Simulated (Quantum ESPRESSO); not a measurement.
# How MgTe absorbs and reflects light

Wanted: where MgTe starts to absorb, how strongly, and its refractive index.

Program: Quantum ESPRESSO 7.5. Level of theory: DFT, PBE, plane waves with norm-conserving potentials (PseudoDojo), scalar-relativistic, independent-particle optical response without local fields and without the non-local commutator. Results are calculated unless marked as measured.

**1. Set-up**

The structure is cubic, space group F-43m (No. 216). Conventional cell: a = 6.464 Å, b = 6.464 Å, c = 6.464 Å, α = 90.00°, β = 90.00°, γ = 90.00°. Nearest to Te lie 4 Mg at 2.80 Å. Mg has 4 Te at 2.80 Å nearest. Farther neighbours and most contacts between anions are not listed.

**2. Ground state**

First the ground state: is it a metal or has it a gap?

This step: DFT, PBE, plane waves with norm-conserving potentials (PseudoDojo), scalar-relativistic, ground state (Quantum ESPRESSO 7.5).

scf.in reads:

```
&control
  calculation = 'scf'
  prefix = 'x'
  outdir = './tmp'
  pseudo_dir = './'
  verbosity = 'high'
/
&system
  ibrav = 0
  nat = 2
  ntyp = 2
  ecutwfc = 90
  occupations = 'smearing'
  smearing = 'fd'
  degauss = 0.003675
  nbnd = 17
/
&electrons
  conv_thr = 1e-09
  electron_maxstep = 100
/
ATOMIC_SPECIES
  Te 1.0 Te.upf
  Mg 1.0 Mg.upf
CELL_PARAMETERS angstrom
  0.000000000000 3.231998823900 3.231998823900
  3.231998823900 0.000000000000 3.231998823900
  3.231998823900 3.231998823900 0.000000000000
ATOMIC_POSITIONS crystal
  Te 0.250000000000 0.250000000000 0.250000000000
  Mg 0.000000000000 0.000000000000 0.000000000000
K_POINTS automatic
  6 6 6 0 0 0
```

The run is started by

```sh
$ mpirun -n 4 pw.x -nk 4 -in scf.in
```

The log of the run:

```text
for quantum simulation of materials; please cite

     using ibrav=0 with symmetry is DISCOURAGED, use correct ibrav instead

     G-vector sticks info
     --------------------
     sticks:   dense  smooth     PW     G-vecs:    dense   smooth      PW
     Sum        1843    1843    517                52393    52393    7943

     Using Slab Decomposition

     bravais-lattice index     =            0
     lattice parameter (alat)  =       8.6374  a.u.
     unit-cell volume          =     455.6592 (a.u.)^3
     number of atoms/cell      =            2
     number of atomic types    =            2
     number of electrons       =        26.00
     number of Kohn-Sham states=           17
     kinetic-energy cutoff     =      90.0000  Ry
     charge density cutoff     =     360.0000  Ry
     scf convergence threshold =      1.0E-09
     mixing beta               =       0.7000
     number of iterations used =            8  plain     mixing
     Exchange-correlation= PBE
                           (   1   4   3   4   0   0   0)

     celldm(1)=   8.637440  celldm(2)=   0.000000  celldm(3)=   0.000000
     celldm(4)=   0.000000  celldm(5)=   0.000000  celldm(6)=   0.000000

     crystal axes: (cart. coord. in units of alat)
               a(1) = (   0.000000   0.707107   0.707107 )
               a(2) = (   0.707107   0.000000   0.707107 )
               a(3) = (   0.707107   0.707107   0.000000 )

     reciprocal axes: (cart. coord. in units 2 pi/alat)
               b(1) = ( -0.707107  0.707107  0.707107 )
               b(2) = (  0.707107 -0.707107  0.707107 )
               b(3) = (  0.707107  0.707107 -0.707107 )

     ./Te.upf
     Pseudo is Norm-conserving + core correction, Zval = 16.0
     Generated using ONCVPSP code by D. R. Hamann
     Using radial grid of 1294 points,  6 beta functions with:
                l(1) =   0
                l(2) =   0
                l(3) =   1
                l(4) =   1
                l(5) =   2
                l(6) =   2

     ./Mg.upf
     Pseudo is Norm-conserving, Zval = 10.0
     Generated using ONCVPSP code by D. R. Hamann
     Using radial grid of 1510 points,  4 beta functions with:
                l(1) =   0
                l(2) =   0
                l(3) =   1
                l(4) =   1

     atomic species   valence    mass     pseudopotential
     Te               16.00     1.00000     Te( 1.00)
     Mg               10.00     1.00000     Mg( 1.00)

     24 Sym. Ops. (no inversion) found

                                    s                        frac. trans.

     [... symmetry matrices left out ...]
   Cartesian axes

     site n.     atom                  positions (alat units)
         1        Te     tau(   1) = (   0.3535534   0.3535534   0.3535534  )
         2        Mg     tau(   2) = (   0.0000000   0.0000000   0.0000000  )

   Crystallographic axes

     site n.     atom                  positions (cryst. coord.)
         1        Te     tau(   1) = (  0.2500000  0.2500000  0.2500000  )
         2        Mg     tau(   2) = (  0.0000000  0.0000000  0.0000000  )

     number of k points=    16  Fermi-Dirac smearing, width (Ry)=  0.0037
                       cart. coord. in units 2pi/alat
        k(    1) = (   0.0000000   0.0000000   0.0000000), wk =   0.0092593
        k(    2) = (   0.1178511   0.1178511  -0.1178511), wk =   0.0740741
        k(    3) = (   0.2357023   0.2357023  -0.2357023), wk =   0.0740741
        k(    4) = (  -0.3535534  -0.3535534   0.3535534), wk =   0.0370370
        k(    5) = (   0.2357023   0.0000000  -0.0000000), wk =   0.0555556
        k(    6) = (   0.3535534   0.1178511  -0.1178511), wk =   0.2222222
        k(    7) = (  -0.2357023  -0.4714045   0.4714045), wk =   0.2222222
        k(    8) = (  -0.1178511  -0.3535534   0.3535534), wk =   0.2222222
        k(    9) = (   0.0000000  -0.2357023   0.2357023), wk =   0.1111111
        k(   10) = (   0.4714045   0.0000000  -0.0000000), wk =   0.0555556
        k(   11) = (  -0.1178511  -0.5892557   0.5892557), wk =   0.2222222
        k(   12) = (  -0.0000000  -0.4714045   0.4714045), wk =   0.1111111
        k(   13) = (  -0.7071068   0.0000000   0.0000000), wk =   0.0277778
        k(   14) = (  -0.2357023  -0.4714045   0.7071068), wk =   0.2222222
        k(   15) = (  -0.1178511  -0.3535534   0.5892557), wk =   0.2222222
        k(   16) = (  -0.7071068   0.2357023   0.0000000), wk =   0.1111111

                       cryst. coord.
[...]
k(    9) = (   0.0000000   0.1666667  -0.1666667), wk =   0.1111111
        k(   10) = (  -0.0000000   0.3333333   0.3333333), wk =   0.0555556
        k(   11) = (   0.0000000   0.3333333  -0.5000000), wk =   0.2222222
        k(   12) = (   0.0000000   0.3333333  -0.3333333), wk =   0.1111111
        k(   13) = (   0.0000000  -0.5000000  -0.5000000), wk =   0.0277778
        k(   14) = (   0.1666667   0.3333333  -0.5000000), wk =   0.2222222
        k(   15) = (   0.1666667   0.3333333  -0.3333333), wk =   0.2222222
        k(   16) = (   0.1666667  -0.5000000  -0.3333333), wk =   0.1111111

     Dense  grid:    52393 G-vectors     FFT dimensions: (  54,  54,  54)

     Initial potential from superposition of free atoms

     starting charge      25.9990, renormalised to      26.0000
     Starting wfcs are   14 randomized atomic wfcs +    3 random wfcs

     Self-consistent Calculation

     iteration #  1     ecut=    90.00 Ry     beta= 0.70
     Davidson diagonalization with overlap

            70 MiB given to the printing process from OS
            41 MiB allocation reported by mallinfo(arena+hblkhd)
------------------
     ethr =  1.00E-02,  avg # of iterations =  4.9

     Threshold (ethr) on eigenvalues was too large:
     Diagonalizing with lowered threshold

     Davidson diagonalization with overlap

            76 MiB given to the printing process from OS
            46 MiB allocation reported by mallinfo(arena+hblkhd)
------------------
     ethr =  2.11E-04,  avg # of iterations =  2.4

     total energy              =    -328.62684865 Ry
     estimated scf accuracy    <       0.05411659 Ry

     iteration #  2     ecut=    90.00 Ry     beta= 0.70
     Davidson diagonalization with overlap

            91 MiB given to the printing process from OS
            55 MiB allocation reported by mallinfo(arena+hblkhd)
------------------
     ethr =  2.08E-04,  avg # of iterations =  2.4

     total energy              =    -328.63762528 Ry
     estimated scf accuracy    <       0.00634098 Ry

     iteration #  3     ecut=    90.00 Ry     beta= 0.70
     Davidson diagonalization with overlap

            93 MiB given to the printing process from OS
            57 MiB allocation reported by mallinfo(arena+hblkhd)
------------------
     ethr =  2.44E-05,  avg # of iterations =  3.2

     total energy              =    -328.63896952 Ry
     estimated scf accuracy    <       0.00030081 Ry

     iteration #  4     ecut=    90.00 Ry     beta= 0.70
     Davidson diagonalization with overlap

            95 MiB given to the printing process from OS
            59 MiB allocation reported by mallinfo(arena+hblkhd)
------------------
     ethr =  1.16E-06,  avg # of iterations =  3.1

     total energy              =    -328.63899214 Ry
     estimated scf accuracy    <       0.00000615 Ry

     iteration #  5     ecut=    90.00 Ry     beta= 0.70
     Davidson diagonalization with overlap

            96 MiB given to the printing process from OS
            60 MiB allocation reported by mallinfo(arena+hblkhd)
------------------
     ethr =  2.37E-08,  avg # of iterations =  2.3

     total energy              =    -328.63899367 Ry
     estimated scf accuracy    <       0.00000020 Ry

     iteration #  6     ecut=    90.00 Ry     beta= 0.70
     Davidson diagonalization with overlap

            98 MiB given to the printing process from OS
            62 MiB allocation reported by mallinfo(arena+hblkhd)
------------------
     ethr =  7.74E-10,  avg # of iterations =  2.0

     total energy              =    -328.63899374 Ry
     estimated scf accuracy    <          9.2E-09 Ry

     iteration #  7     ecut=    90.00 Ry     beta= 0.70
     Davidson diagonalization with overlap

            99 MiB given to the printing process from OS
            63 MiB allocation reported by mallinfo(arena+hblkhd)
------------------
     ethr =  3.53E-11,  avg # of iterations =  2.0

     total energy              =    -328.63899374 Ry
     estimated scf accuracy    <          3.9E-09 Ry

     iteration #  8     ecut=    90.00 Ry     beta= 0.70
     Davidson diagonalization with overlap

           101 MiB given to the printing process from OS
            65 MiB allocation reported by mallinfo(arena+hblkhd)
------------------
     ethr =  1.52E-11,  avg # of iterations =  2.0

     End of self-consistent calculation

          k = 0.0000 0.0000 0.0000 (  6615 PWs)   bands (ev):

   -70.7008 -37.4666 -37.4666 -37.4666 -30.7144 -30.7144 -30.7144 -30.7069
   -30.7069  -5.7631   4.4254   4.4254   4.4254   6.8323   9.8963   9.8963
     9.8963

     occupation numbers
     1.0000   1.0000   1.0000   1.0000   1.0000   1.0000   1.0000   1.0000
     1.0000   1.0000   1.0000   1.0000   1.0000   0.0000   0.0000   0.0000
     0.0000

          k = 0.1179 0.1179-0.1179 (  6573 PWs)   bands (ev):

   -70.7008 -37.4666 -37.4666 -37.4666 -30.7145 -30.7143 -30.7143 -30.7069
   -30.7069  -5.6342   3.2425   4.3072   4.3072   7.7145   9.9383  10.1555
    10.1555

     occupation numbers
     1.0000   1.0000   1.0000   1.0000   1.0000   1.0000   1.0000   1.0000
     1.0000   1.0000   1.0000   1.0000   1.0000   0.0000   0.0000   0.0000
     0.0000

          k = 0.2357 0.2357-0.2357 (  6573 PWs)   bands (ev):

   -70.7008 -37.4667 -37.4666 -37.4666 -30.7146 -30.7142 -30.7142 -30.7068
   -30.7068  -5.3440   1.8028   4.1006   4.1006   7.7840  10.1356  10.1356
    11.3120

     occupation numbers
     1.0000   1.0000   1.0000   1.0000   1.0000   1.0000   1.0000   1.0000
     1.0000   1.0000   1.0000   1.0000   1.0000   0.0000   0.0000   0.0000
     0.0000

     [... further k points left out ...]

     the Fermi energy is     5.8705 ev

!    total energy              =    -328.63899374 Ry
     estimated scf accuracy    <          4.2E-11 Ry
     smearing contrib. (-TS)   =      -0.00000000 Ry
     internal energy E=F+TS    =    -328.63899374 Ry

     The total energy is F=E-TS. E is the sum of the following terms:
     one-electron contribution =    -219.51201158 Ry
     hartree contribution      =     110.65091684 Ry
     xc contribution           =     -65.14820047 Ry
     ewald contribution        =    -154.62969853 Ry

     convergence has been achieved in   8 iterations

     XML data file, charge density, pseudopotentials, collected wavefunctions

                                        0.00s GPU  (     138 calls)

=------------------------------------------------------------------------------=
   JOB DONE.
=------------------------------------------------------------------------------=
```

The job ended after 8.1 s (4 MPI ranks of Arm Neoverse V2, shared host; peak memory 0.1 GiB).

This step gave:

```
total energy           : -328.6 Ry
gap on the k-mesh      : 2.407 eV
direct gap on the mesh : 2.407 eV
```

There is a gap, 2.41 eV on this mesh (points off the mesh can give less), so no carriers' term is needed.

[end of part 1 of 3]

[Machine, clock, banner and «Message from routine» lines are left out of the logs.]

[Logs are printed without paths, hosts, clocks, repeated set-up lines and the standing remarks that a program may print on its own settings, such as how far it seeks lower states.]

[Hosts, paths, dates, database ids (printed as entryN), source tags and the programs' standing remarks are cut or masked in the printed files.]
